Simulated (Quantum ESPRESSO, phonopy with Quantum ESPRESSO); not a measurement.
# Grüneisen parameters and expansion of BeS (F-43m), part 6 of 8

Which modes of BeS drive its thermal expansion?

Experimental results on record:
- heat capacity C_P per formula unit 34.2 J/mol/K and bulk modulus 105 GPa near room temperature (given in “High-Throughput Prediction of Finite-Temperature Properties using the Quasi-Harmonic Approximation”, 2016, arXiv:1603.06924)

Quantum ESPRESSO 7.5; DFT LDA, scalar-relativistic, plane waves, PseudoDojo norm-conserving pseudopotentials.

So far. Step 8 (Lattice dynamics at this volume, V/V0 1): The time given is that of the 2 pw.x runs on displaced cells behind this step.

The database entry behind the starting cell differs from later determinations by our own check (0.1 to 0.3 % short, probably kX units), so it need not match the best structure at ambient conditions.

## (9) Self-consistent run, V/V0 1.015

A tight ground state at this cell gives the energy of this member; its pressure is the stress at this cutoff, which can carry an offset from the finite basis.

This step: DFT LDA, scalar-relativistic, plane waves, PseudoDojo norm-conserving pseudopotentials (Quantum ESPRESSO 7.5).

System of this step: BeS. Symmetry: F-43m, No. 216, cubic system. Conventional cell: a = 4.820 Å, b = 4.820 Å, c = 4.820 Å, α = 90.00°, β = 90.00°, γ = 90.00°. Be has 4 S at 2.09 Å nearest. Nearest to S lie 4 Be at 2.09 Å. Farther neighbours and most contacts between anions are not listed.

scf.in

```
 &control
    calculation='scf',
    prefix='x',
    outdir='./tmp',
    pseudo_dir='./pseudo',
    tprnfor=.true.,
    tstress=.true.,
 /
 &system
    ibrav=0,
    nat=2,
    ntyp=2,
    ecutwfc=88.0,
    occupations='fixed',
    nbnd=7,
 /
 &electrons
    conv_thr=1.0d-12,
    mixing_beta=0.7,
    electron_maxstep=100,
 /
ATOMIC_SPECIES
 Be      9.0122  Be.upf
 S      32.0600  S.upf
CELL_PARAMETERS angstrom
     0.000000000    2.409804886    2.409804886
     2.409804886    0.000000000    2.409804886
     2.409804886    2.409804886    0.000000000
ATOMIC_POSITIONS crystal
 Be     0.000000000   0.000000000   0.000000000
 S      0.250000000   0.250000000   0.250000000
K_POINTS automatic
 8 8 8 0 0 0
```

Started as:

```sh
> OMP_NUM_THREADS=1 mpirun -n 8 pw.x -nk 8 -in scf.in > scf.out
```

The program printed:

```text
[banner, memory and clock lines left out]
Program PWSCF v.7.5

     Message from routine setup:
     using ibrav=0 with symmetry is DISCOURAGED, use correct ibrav instead

     G-vector sticks info

     bravais-lattice index     =            0
     lattice parameter (alat)  =       6.4401  a.u.
     unit-cell volume          =     188.8740 (a.u.)^3
     number of atoms/cell      =            2
     number of atomic types    =            2
     number of electrons       =        10.00
[...]
atom    2 type  2   force =     0.00000000    0.00000000    0.00000000

     Total force =     0.000000     Total SCF correction =     0.000000

     Computing stress (Cartesian axis) and pressure

          total   stress  (Ry/bohr**3)                   (kbar)     P=      -14.87
  -0.00010110  -0.00000000   0.00000000          -14.87       -0.00        0.00
  -0.00000000  -0.00010110   0.00000000           -0.00      -14.87        0.00
   0.00000000  -0.00000000  -0.00010110            0.00       -0.00      -14.87

     XML data file, charge density, pseudopotentials, collected wavefunctions
[key lines of the parts left out:]
!    total energy              =     -49.94232167 Ry
convergence has been achieved in  11 iterations
```

Wall time 2.8 s (8 MPI ranks of Arm Neoverse V1, shared host).

At this level the gap is 2.86 eV on the k-mesh of the self-consistent run, which can miss the band edges.

## (10) Born charges and dielectric tensor

In a polar crystal the Born charges and ε∞ give the long-range dipole term that a finite supercell misses. They are those of this k-mesh and were not tested on a denser one; where the gap is small they converge slowly, and the LO modes with them.

ph.in

```
phonons
 &inputph
    prefix='x',
    outdir='./tmp',
    fildyn='x.dyn',
    tr2_ph=1.0d-18,
    epsil=.true.,
 /
0.000000000 0.000000000 0.000000000
```

scf.in is that of step 9.

Started as:

```sh
> OMP_NUM_THREADS=1 mpirun -n 8 ph.x -nk 8 -in ph.in > ph.out
```

The program printed:

```text
[banner, memory and clock lines left out]
Program PHONON v.7.5

     ./tmp/x.save/

     IMPORTANT: XC functional enforced from input :
     Exchange-correlation= PW
                           (   1   4   0   0   0   0   0)
     Any further DFT definition will be discarded
     Please, verify this is what you really want

     G-vector sticks info

     Reading collected, re-writing distributed wavefunctions in ./tmp/

     Number and degeneracy of irreps per q-point
       N         xq(1)         xq(2)         xq(3)   N irreps
[...]
freq (    1) =       0.065795 [THz] =       2.194693 [cm-1]
     freq (    2) =       0.065795 [THz] =       2.194693 [cm-1]
     freq (    3) =       0.065795 [THz] =       2.194693 [cm-1]
     freq (    4) =      17.420301 [THz] =     581.078682 [cm-1]
     freq (    5) =      17.420301 [THz] =     581.078682 [cm-1]
     freq (    6) =      17.420301 [THz] =     581.078682 [cm-1]
 **************************************************************************

     Mode symmetry, T_d (-43m)  point group:

     freq (   1-   3) =          2.2  [cm-1]   --> T_2  G_15 P_4   I+R
     freq (   4-   6) =        581.1  [cm-1]   --> T_2  G_15 P_4   I+R
```

Run time: 29 s. Hardware: 8 MPI ranks.

The Born charges sum to zero within 0.0088 e; the rest is removed before use. Acoustic frequencies in this log differ from zero by the error of the sum rule, which ph.x does not impose.

## (11) A displaced supercell

One atom (for the harmonic constants) or a pair of atoms (for the cubic ones) is moved by a few hundredths of an ångström; the forces on all atoms give a column of force constants. The threshold is tight because the forces are small.

System of this step: BeS. It takes space group Cm (No. 8, monoclinic). The conventional cell has a = 11.806 Å, b = 6.816 Å, c = 6.816 Å, α = 90.00°, β = 125.26°, γ = 90.00°. Nearest to Be lie 4 S at 2.07 to 2.10 Å. Nearest to Be lie 4 S at 2.09 Å. Nearest to Be lie 4 S at 2.09 Å. Farther neighbours and most contacts between anions are not listed.

disp-00001.in

```
 &control
    calculation='scf',
    prefix='x',
    outdir='./tmp',
    pseudo_dir='./pseudo',
    tprnfor=.true.,
    disk_io='none',
 /
 &system
    ibrav=0,
    nat=16,
    ntyp=2,
    ecutwfc=88.0,
    occupations='fixed',
    nbnd=42,
 /
 &electrons
    conv_thr=1.0d-11,
    mixing_beta=0.7,
    electron_maxstep=100,
 /
ATOMIC_SPECIES
 Be      9.0122  Be.upf
 S      32.0600  S.upf
CELL_PARAMETERS angstrom
     0.000000000    4.819609771    4.819609771
     4.819609771    0.000000000    4.819609771
     4.819609771    4.819609771    0.000000000
ATOMIC_POSITIONS crystal
 Be     0.002934291   0.000000000   0.000000000
 Be     0.500000000   0.000000000   0.000000000
 Be     0.000000000   0.500000000   0.000000000
 Be     0.500000000   0.500000000   0.000000000
 Be     0.000000000   0.000000000   0.500000000
 Be     0.500000000   0.000000000   0.500000000
 Be     0.000000000   0.500000000   0.500000000
 Be     0.500000000   0.500000000   0.500000000
 S      0.125000000   0.125000000   0.125000000
 S      0.625000000   0.125000000   0.125000000
 S      0.125000000   0.625000000   0.125000000
 S      0.625000000   0.625000000   0.125000000
 S      0.125000000   0.125000000   0.625000000
 S      0.625000000   0.125000000   0.625000000
 S      0.125000000   0.625000000   0.625000000
 S      0.625000000   0.625000000   0.625000000
K_POINTS automatic
 3 3 3 0 0 0
```

Started as:

```sh
> OMP_NUM_THREADS=1 mpirun -n 4 pw.x -nk 4 -in disp-00001.in > disp-00001.out
```

The program printed:

```text
[banner, memory and clock lines left out]
Program PWSCF v.7.5

     Message from routine setup:
     using ibrav=0 with symmetry is DISCOURAGED, use correct ibrav instead

     G-vector sticks info

     bravais-lattice index     =            0
     lattice parameter (alat)  =      12.8803  a.u.
     unit-cell volume          =    1510.9922 (a.u.)^3
     number of atoms/cell      =           16
     number of atomic types    =            2
     number of electrons       =        80.00
[...]
atom    1 type  1   force =    -0.00023125   -0.00542340   -0.00542340
     atom    2 type  1   force =     0.00000359    0.00078803    0.00078803
     atom    3 type  1   force =     0.00037849   -0.00054342    0.00041170
[...]
atom   15 type  2   force =    -0.00001824   -0.00000868   -0.00000868
     atom   16 type  2   force =     0.00001786   -0.00000845   -0.00000845

     Total force =     0.009145     Total SCF correction =     0.000003
     Message from routine punch:
     Nothing written, as per user request (disk_io='none')
[key lines of the parts left out:]
!    total energy              =    -399.53664141 Ry
convergence has been achieved in  13 iterations
```

The job ended after 1.9 min (4 MPI ranks; 7.5 min of CPU time).

## (12) Phonons, V/V0 1.015

This step: DFT LDA, scalar-relativistic, plane waves, PseudoDojo norm-conserving pseudopotentials (phonopy with Quantum ESPRESSO 4.10.0 / 7.5).

Elapsed: 1.9 min, on 8 threads; 15 min of CPU time.

Phonopy, LO-TO term from ph.x's tensors. The phonon branches at the labelled points (cm⁻¹):

```tsv
point	branch 1	branch 2	branch 3	branch 4	branch 5	branch 6
Γ	0	0	0	581	581	671
halfway	155	155	260	556	556	669
X	230	230	372	527	527	666
halfway	226	251	364	530	534	655
U	213	288	347	539	551	628
jump to K	213	288	347	539	551	628
halfway	131	193	268	568	572	639
Γ	0	0	0	581	581	671
halfway	114	114	253	572	572	650
L	163	163	369	563	563	621
halfway	194	247	353	550	576	605
W	262	266	341	533	580	604
halfway	246	247	358	530	544	644
X	230	230	372	527	527	666
```

The phonon branches as a text plot (rows in cm⁻¹):

```
    657 |****************        ************                ****
    629 |                **   ***            ********       *
    601 |                  ***                       *******
    573 |*****             **********************************
    545 |     *****    *******                       ***********
    517 |          *****                                     ****
    489 |
    461 |
    433 |
    405 |
    377 |          *****                         ****         ***
    349 |         *     ****                   **    *********
    321 |                   **
    294 |       **       ***  **             **
    266 |     **        *   **  *           *          ******
    238 |          *****      **                      * **   ****
    210 |    *    *     ****     **        *         * *
    182 |       **          **  *                 *****
    154 |  ** **              ** ****          *****
    126 |    *                  *        ** ***
     98 |                        ****      *
     70 | ***                      ***  ***
     42 | *                          *  *
     14 |*                            **
         Γ           X  U|K            Γ         L        W     X
```

No mode is imaginary beyond numerical noise along the path. The highest zone-centre mode (no LO–TO term) moved by -2.1 % for a volume change of +1.5 %.

The time given is that of the 2 pw.x runs on displaced cells behind this step.

## (13) Self-consistent run, V/V0 0.985

A tight ground state at this cell gives the energy of this member; its pressure is the stress at this cutoff, which can carry an offset from the finite basis.

This step: DFT LDA, scalar-relativistic, plane waves, PseudoDojo norm-conserving pseudopotentials (Quantum ESPRESSO 7.5).

System of this step: BeS. The structure is cubic, space group F-43m (No. 216). Conventional cell: a = 4.772 Å, b = 4.772 Å, c = 4.772 Å, α = 90.00°, β = 90.00°, γ = 90.00°. Nearest to Be lie 4 S at 2.07 Å. Nearest to S lie 4 Be at 2.07 Å. Farther neighbours and most contacts between anions are not listed.

scf.in, as its differences from that of step 10:

```diff
@@ -25,5 +25,5 @@
 CELL_PARAMETERS angstrom
-     0.000000000    2.409804886    2.409804886
-     2.409804886    0.000000000    2.409804886
-     2.409804886    2.409804886    0.000000000
+     0.000000000    2.385825137    2.385825137
+     2.385825137    0.000000000    2.385825137
+     2.385825137    2.385825137    0.000000000
 ATOMIC_POSITIONS crystal
```

Started as:

```sh
> OMP_NUM_THREADS=1 mpirun -n 8 pw.x -nk 8 -in scf.in > scf.out
```

The program printed:

```text
[banner, memory and clock lines left out]
Program PWSCF v.7.5

     Message from routine setup:
     using ibrav=0 with symmetry is DISCOURAGED, use correct ibrav instead

     G-vector sticks info

     bravais-lattice index     =            0
     lattice parameter (alat)  =       6.3761  a.u.
     unit-cell volume          =     183.2915 (a.u.)^3
     number of atoms/cell      =            2
     number of atomic types    =            2
     number of electrons       =        10.00
[...]
atom    2 type  2   force =    -0.00000000   -0.00000000    0.00000000

     Total force =     0.000000     Total SCF correction =     0.000000

     Computing stress (Cartesian axis) and pressure

          total   stress  (Ry/bohr**3)                   (kbar)     P=       15.80
   0.00010740  -0.00000000  -0.00000000           15.80       -0.00       -0.00
  -0.00000000   0.00010740  -0.00000000           -0.00       15.80       -0.00
  -0.00000000   0.00000000   0.00010740           -0.00        0.00       15.80

     XML data file, charge density, pseudopotentials, collected wavefunctions
[key lines of the parts left out:]
!    total energy              =     -49.94231280 Ry
convergence has been achieved in   9 iterations
```

It took 2.6 s on 8 MPI ranks.

The run ends at a pressure of 1.58 GPa.

## (14) Zone-centre response

In a polar crystal the Born charges and ε∞ give the long-range dipole term that a finite supercell misses. They are those of this k-mesh and were not tested on a denser one; where the gap is small they converge slowly, and the LO modes with them.

ph.in is that of step 10.

scf.in is that of step 13.

Started as:

```sh
> OMP_NUM_THREADS=1 mpirun -n 8 ph.x -nk 8 -in ph.in > ph.out
```

The program printed:

```text
[banner, memory and clock lines left out]
Program PHONON v.7.5

     ./tmp/x.save/

     IMPORTANT: XC functional enforced from input :
     Exchange-correlation= PW
                           (   1   4   0   0   0   0   0)
     Any further DFT definition will be discarded
     Please, verify this is what you really want

     G-vector sticks info

     Reading collected, re-writing distributed wavefunctions in ./tmp/

     Number and degeneracy of irreps per q-point
       N         xq(1)         xq(2)         xq(3)   N irreps
[...]
freq (    1) =       0.093654 [THz] =       3.123975 [cm-1]
     freq (    2) =       0.093654 [THz] =       3.123975 [cm-1]
     freq (    3) =       0.093654 [THz] =       3.123975 [cm-1]
     freq (    4) =      18.181318 [THz] =     606.463484 [cm-1]
     freq (    5) =      18.181318 [THz] =     606.463484 [cm-1]
     freq (    6) =      18.181318 [THz] =     606.463484 [cm-1]
 **************************************************************************

     Mode symmetry, T_d (-43m)  point group:

     freq (   1-   3) =          3.1  [cm-1]   --> T_2  G_15 P_4   I+R
     freq (   4-   6) =        606.5  [cm-1]   --> T_2  G_15 P_4   I+R
```

Run time: 30 s. Hardware: 8 MPI ranks.

ε∞:

```
5.50 0.00 0.00
0.00 5.50 0.00
0.00 0.00 5.50
```

The Born charges sum to zero within 0.0094 e; the rest is removed before use. Acoustic frequencies in this log differ from zero by the error of the sum rule, which ph.x does not impose.

## (15) Forces on a displaced cell

One atom (for the harmonic constants) or a pair of atoms (for the cubic ones) is moved by a few hundredths of an ångström; the forces on all atoms give a column of force constants. The threshold is tight because the forces are small.

System of this step: BeS. The structure is monoclinic, space group Cm (No. 8). The conventional cell has a = 11.688 Å, b = 6.748 Å, c = 6.748 Å, α = 90.00°, β = 125.26°, γ = 90.00°. Be has 4 S at 2.05 to 2.08 Å nearest. Nearest to Be lie 4 S at 2.07 Å. Nearest to Be lie 4 S at 2.07 Å. Farther neighbours and most contacts between anions are not listed.

disp-00001.in, as its differences from that of step 11:

```diff
@@ -25,7 +25,7 @@
 CELL_PARAMETERS angstrom
-     0.000000000    4.819609771    4.819609771
-     4.819609771    0.000000000    4.819609771
-     4.819609771    4.819609771    0.000000000
+     0.000000000    4.771650273    4.771650273
+     4.771650273    0.000000000    4.771650273
+     4.771650273    4.771650273    0.000000000
 ATOMIC_POSITIONS crystal
- Be     0.002934291   0.000000000   0.000000000
+ Be     0.002963783   0.000000000   0.000000000
  Be     0.500000000   0.000000000   0.000000000
```

Started as:

```sh
> OMP_NUM_THREADS=1 mpirun -n 4 pw.x -nk 4 -in disp-00001.in > disp-00001.out
```

The program printed:

```text
[banner, memory and clock lines left out]
Program PWSCF v.7.5

     Message from routine setup:
     using ibrav=0 with symmetry is DISCOURAGED, use correct ibrav instead

     G-vector sticks info

     bravais-lattice index     =            0
     lattice parameter (alat)  =      12.7521  a.u.
     unit-cell volume          =    1466.3323 (a.u.)^3
     number of atoms/cell      =           16
     number of atomic types    =            2
     number of electrons       =        80.00
[...]
atom    1 type  1   force =    -0.00025395   -0.00587454   -0.00587454
     atom    2 type  1   force =     0.00000357    0.00079787    0.00079787
     atom    3 type  1   force =     0.00038169   -0.00054574    0.00041832
[...]
atom   15 type  2   force =    -0.00001861   -0.00000980   -0.00000980
     atom   16 type  2   force =     0.00001815   -0.00000953   -0.00000953

     Total force =     0.009970     Total SCF correction =     0.000005
     Message from routine punch:
     Nothing written, as per user request (disk_io='none')
[key lines of the parts left out:]
!    total energy              =    -399.53642477 Ry
convergence has been achieved in  14 iterations
```

Elapsed: 1.9 min, on 4 MPI ranks; 7.8 min of CPU time.

## (16) Phonons, V/V0 0.985

This step: DFT LDA, scalar-relativistic, plane waves, PseudoDojo norm-conserving pseudopotentials (phonopy with Quantum ESPRESSO 4.10.0 / 7.5).

Elapsed: 1.9 min, on 8 threads; 15 min of CPU time.

Phonopy, LO-TO term from ph.x's tensors. The phonon branches at the labelled points (cm⁻¹):

```tsv
point	branch 1	branch 2	branch 3	branch 4	branch 5	branch 6
Γ	0	0	0	607	607	691
halfway	154	154	268	584	584	689
X	228	228	384	557	557	685
halfway	224	250	376	560	563	675
U	211	288	359	569	578	651
jump to K	211	288	359	569	578	651
halfway	129	194	275	595	598	660
Γ	0	0	0	607	607	691
halfway	113	113	260	599	599	670
L	161	161	380	590	590	642
halfway	193	249	363	578	601	630
W	262	265	353	563	602	630
halfway	245	246	370	560	572	666
X	228	228	384	557	557	685
```

The phonon branches as a text plot (rows in cm⁻¹):

```
    676 |****************        ************                ****
    648 |                **   ***            ********      **
    619 |**                ***     ******            ******
    590 |  *****          ***********    ********************
    561 |       ***********                            **********
    532 |
    504 |
    475 |
    446 |
    417 |
    389 |          *****                         ****         ***
    360 |         *     ****                   **    *********
    331 |                   **
    302 |       **        **  **             **
    273 |     **        **  **  *           *          *****
    245 |             **      **                      *  *  ****
    216 |    *    *********      **        *         * **       *
    187 |       **         ***  *                   ***
    158 |  ** **              ** ****          ******
    130 |    *                  *        **  **
    101 |                        ****      **
     72 | ***                      ***  ***
     43 | *                          *  *
     14 |*                            **
         Γ           X  U|K            Γ         L        W     X
```

No mode is imaginary beyond numerical noise along the path. The highest zone-centre mode (no LO–TO term) moved by +2.2 % for a volume change of -1.5 %.

The time given is that of the 2 pw.x runs on displaced cells behind this step.

(Part 6 of 8 ends here.)

[Logs are printed without paths, hosts, clocks, repeated set-up lines and the standing remarks that a program may print on its own settings, such as how far it seeks lower states.]

[Hosts, paths, dates, database ids (printed as entryN), source tags and the programs' standing remarks are cut or masked in the printed files.]

[A step with changed settings may run another functional than the one named; its input shows which.]

[Of the runs on displaced cells, only some may be shown.]
